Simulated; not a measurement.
# Magnetic state of GdPd from several starts, part 2 of 2

A self-consistent run ends on one state, which hangs on the start. Several orders of GdPd are therefore started and their energies compared.

Plane-wave spin-polarised DFT; first run at PBEsol with U = 6 eV on Gd f; each input names its own settings.

So far, largest site moment (μB): step 2 (start 1: ferro ++) 7.09; step 3 (run 2 (antiferro +−)) 7.07; step 4 (order 3, typed as antiferro q=(0,1/2,0) +−+−) 7.08.

In doubt: couplings from runs with rigid moments are approximate, which bears on exchange couplings and what follows from them.

**6. Start 5: antiferro q=(0,1/2,1/2) +−+−**

Level of this step: PBEsol with U = 6 eV on Gd f; plane-wave spin-polarised DFT, collinear, default PAW files, self-consistent single point.

The cell is doubled to 8 atoms to hold this order.

This run holds the same structure in another cell (c 4.548 → 7.211 Å, α 90.0 → 39.1°, β 90.0 → 127.1°).

The input, input.yaml:

```yaml
crystal:
  lattice:
    - [1.868, -5.275, 0.0]
    - [3.736, 10.55, 0.0]
    - [1.868, 5.275, 4.548]
  atoms:
    - { symbol: Gd, position: [0.86, 0.945, 0.25], spin: 7.0 }
    - { symbol: Gd, position: [0.86, 0.445, 0.25], spin: -7.0 }
    - { symbol: Gd, position: [0.14, 0.055, 0.75], spin: 7.0 }
    - { symbol: Gd, position: [0.14, 0.555, 0.75], spin: -7.0 }
    - { symbol: Pd, position: [0.585, 0.0825, 0.25] }
    - { symbol: Pd, position: [0.585, 0.5825, 0.25] }
    - { symbol: Pd, position: [0.415, 0.9175, 0.75] }
    - { symbol: Pd, position: [0.415, 0.4175, 0.75] }
magnetization:
  spin_polarized: true
kpoints:
  mp_grid: { grid: [12, 8, 10] }
hamiltonian:
  xc: pbesol
  hubbard: { sites: [{ species: Gd, l: f, u_eff: 6.0 }] }
scf:
  occupations: { method: fermi_dirac, width: 0.1 }
  lower_state_search: "off"
checkpoint:
  write: ground.run
  compress: false
  write_wavefunctions: false
  write_every: 100000
```

Run with:

```
$ dft run input.yaml --threads 4 --pin off --max-ram 8192MiB --backend cpu --events-out ev --progress --plain --runs-dir out
```

Numbers of over 12 decimals in the logs are rounded to 6 here.

The log of the run:

```text
basis.fft_grid_basis auto: the FFT boxes are laid along the combinations [[1, 0, 0], [1, 1, -1], [1, 0, 1]] of the cell's own vectors, 5.596, 5.886 and 5.886 Å long. The dense box has 40×40×40 points. Along the cell's own vectors, as sized, it would have 40×75×50, 2.34 times as many. basis.fft_grid_basis: typed keeps the cell's own vectors: state it where this run's energies or levels are differenced outside the engine with another run's, or held beside a run that keeps those vectors.
[...]
with nothing else changed it takes a maximum of at least 8.42 GiB, with nothing to spare, and 9.27 GiB leaves up to a tenth: --max-ram 9.27GiB where that set the maximum, else more of the term that did, and with no share typed, where 9.27 GiB is over 0.88 of the host's memory or its container's limit, a share of 0.88 or more that holds the maximum too (--max-ram-frac F), where one does; The budget is ten elevenths of [...]
```

The job ended after 7.2 s (4 threads of Arm Neoverse V2, shared host; peak memory 3 GiB).

The run ended with an error.

The program's message: “Error: memory limit exceeded: the `cold-start seed` phase needs 8.42 GiB against the run's memory maximum of 8.00 GiB; largest carriers: wavefunctions 5.26 GiB, hubbard atomic tables 2.63 GiB, unmodel …”

The program's reason: memory limit exceeded: the `cold-start seed` phase needs 8.42 GiB against the run's memory maximum of 8.00 GiB.

**7. Order 6, typed as antiferro q=(0,1/2,0) +−−+**

The density is converged from the given moments; the state reached depends on that start.

The cell is doubled to 8 atoms to hold this order.

input.yaml, the sections that differ from step 6:

```yaml
crystal:
  lattice:
    - [1.868, -5.275, 0.0]
    - [3.736, 10.55, 0.0]
    - [0.0, 0.0, 4.548]
  atoms:
    - { symbol: Gd, position: [0.86, 0.07, 0.25], spin: 7.0 }
    - { symbol: Gd, position: [0.86, 0.57, 0.25], spin: -7.0 }
    - { symbol: Gd, position: [0.14, 0.43, 0.75], spin: -7.0 }
    - { symbol: Gd, position: [0.14, 0.93, 0.75], spin: 7.0 }
    - { symbol: Pd, position: [0.585, 0.2075, 0.25] }
    - { symbol: Pd, position: [0.585, 0.7075, 0.25] }
    - { symbol: Pd, position: [0.415, 0.2925, 0.75] }
    - { symbol: Pd, position: [0.415, 0.7925, 0.75] }
kpoints:
  mp_grid: { grid: [12, 6, 10] }
# magnetization, hamiltonian, scf, checkpoint: as in step 6
```

The log of the run:

```text
[...]
Crystal: 8 atoms, lattice volume = 179.259 Å³
Basis set: ecut = 420 eV, 3497 PW (Γ)
Bands: 104, of which v1, the nominal top of the filled ones, is band 72 counted from 1 (71 counted from 0)
Symmetry: 4 space group operations
[...]
k-points: 228 of 720
[...]
Starting moments: Σ|m| = 28 μB on 4 of 8 sites
[...]
Per-site moments (μB) at R_I (Å): [(7.065935, 1.196765625), (-7.065937, 1.196766), (-7.065937, 1.196765625), (7.065935, 1.196766), (-0.00788455, 1.194664), (0.0078844, 1.194664), (0.0078844, 1.194664), (-0.00788455, 1.194664)]
Free energy (F): -64544.671384 eV
[...]
Internal energy: -64544.503009 eV  (E = F + TS)
E sigma→0 (E₀):  -64544.587196 eV
Entropy (-TS):   -0.168375 eV (-21.047 meV/atom)
Fermi energy:    15.822060 eV
[...]
Occupation matrices written to <dir>
[key lines of the parts left out:]
SCF converged after 14 iterations
Magnetization: -0.0000 μB (72.0000 up, 72.0000 down)
```

Elapsed: 3.2 min, on 4 threads; peak memory 6 GiB; 13 min of CPU time.

The run ends antiferromagnetic, with moments up to 7.07 μB, 4.31 meV an atom above the first run in free energy.

**8. Energies of the orders**

Lowest of the starts tried; no proof of the ground state. Ranking, by row:

| typed order | final state | order kept | energy over the lowest (meV an atom) | energy (meV a magnetic atom) | largest moment (μB) | net moment (μB a cell) | atoms |
| --- | --- | --- | --- | --- | --- | --- | --- |
| ferro ++ | ferromagnetic | yes | 0 | 0 | 7.094 | 14.64 | 4 |
| antiferro q=(0,1/2,0) +-+- | antiferromagnetic | yes | 1.548 | 3.096 | 7.08 | 0 | 8 |
| antiferro +- | antiferromagnetic | yes | 3.62 | 7.239 | 7.068 | 0 | 4 |
| antiferro q=(0,1/2,0) +--+ | antiferromagnetic | yes | 4.307 | 8.614 | 7.066 | 0 | 8 |

**9. Check by the couplings**

Couplings from a run on the lowest state (rigid moments), for some of the shells:

| pair | distance (Å) | mean J (meV) | range within the shell (meV) |
| --- | --- | --- | --- |
| Gd–Gd | 3.73 | -0.364 | 0 |
| Gd–Gd | 3.74 | 0.0498 | 0 |
| Gd–Gd | 3.75 | 0.800 | 0 |
| Gd–Gd | 4.55 | -0.0174 | 0 |
| Gd–Gd | 5.28 | 0.501 | 0 |
| Gd–Gd | 5.60 | 0.250 | 0 |
| Gd–Gd | 5.89 | 0.204 | 0 |
| Gd–Gd | 6.48 | -0.0759 | 0 |
| Gd–Gd | 7.21 | 0.135 | 0 |
| Gd–Gd | 7.43 | 0.324 | 0 |
| Gd–Gd | 8.32 | 0.0808 | 0 |

With E = −Σ J e·e over ordered pairs, summed pair by pair out to 11.81 Å, the orders cost (meV a magnetic atom):

| typed order | self-consistent | from the couplings |
| --- | --- | --- |
| ferro ++ | 0.0 | 0.0 |
| antiferro q=(0,1/2,0) +-+- | 3.1 | 6.1 |
| antiferro +- | 7.2 | 9.7 |
| antiferro q=(0,1/2,0) +--+ | 8.6 | 11.0 |

**10. Outcome**

| Item | Value |
| --- | --- |
| lowest state found | ferromagnetic (typed ferro ++) |
| largest site moment in that state | 7.09 μB |
| net moment a cell in that state | 14.6 μB |
| next state | antiferromagnetic, 3.10 meV a magnetic atom higher |

What this shows: Of the runs that finished, the ferromagnetic state from the start «ferro ++» lies lowest, with moments up to 7.09 μB, 3.1 meV a magnetic atom below the next, an antiferromagnetic state. The moments on Gd change by no more than 1 % between the orders, so they keep their size. The couplings rank the orders as the self-consistent runs do; the largest miss is 3.01 meV, on an order at 3.10 meV. Not in the ranking, since the run did not finish: «antiferro q=(1/2,1/2,1/2) +−+−» and «antiferro q=(0,1/2,1/2) +−+−». These are free energies at a smearing of 0.1 eV.

**Limits.** Only free energies at a smearing of 0.1 eV are compared; with states at the Fermi level the differences shift at zero width. Only the starts of this study were tried; further patterns, canted and longer-period orders are not in the ranking. The cell is a database entry; whether it is the phase that this substance takes at low temperature was not checked, so the results belong to this structure alone. The program's own search for lower states was off in the run that this rests on. The 4f shell is half filled, so it carries no orbital moment to first order.

[Logs and program files are shortened in this print: banners, set-up blocks, solver, clock and traceback lines can be left out without a mark of their own.]

[Logs are printed without paths, hosts, clocks, repeated set-up lines and the standing remarks that a program may print on its own settings, such as how far it seeks lower states.]

[Hosts, paths, dates, database ids (printed as entryN), source tags and the programs' standing remarks are cut or masked in the printed files.]

[Where a cell is said to come from a database of computed structures, the database is the Materials Project.]
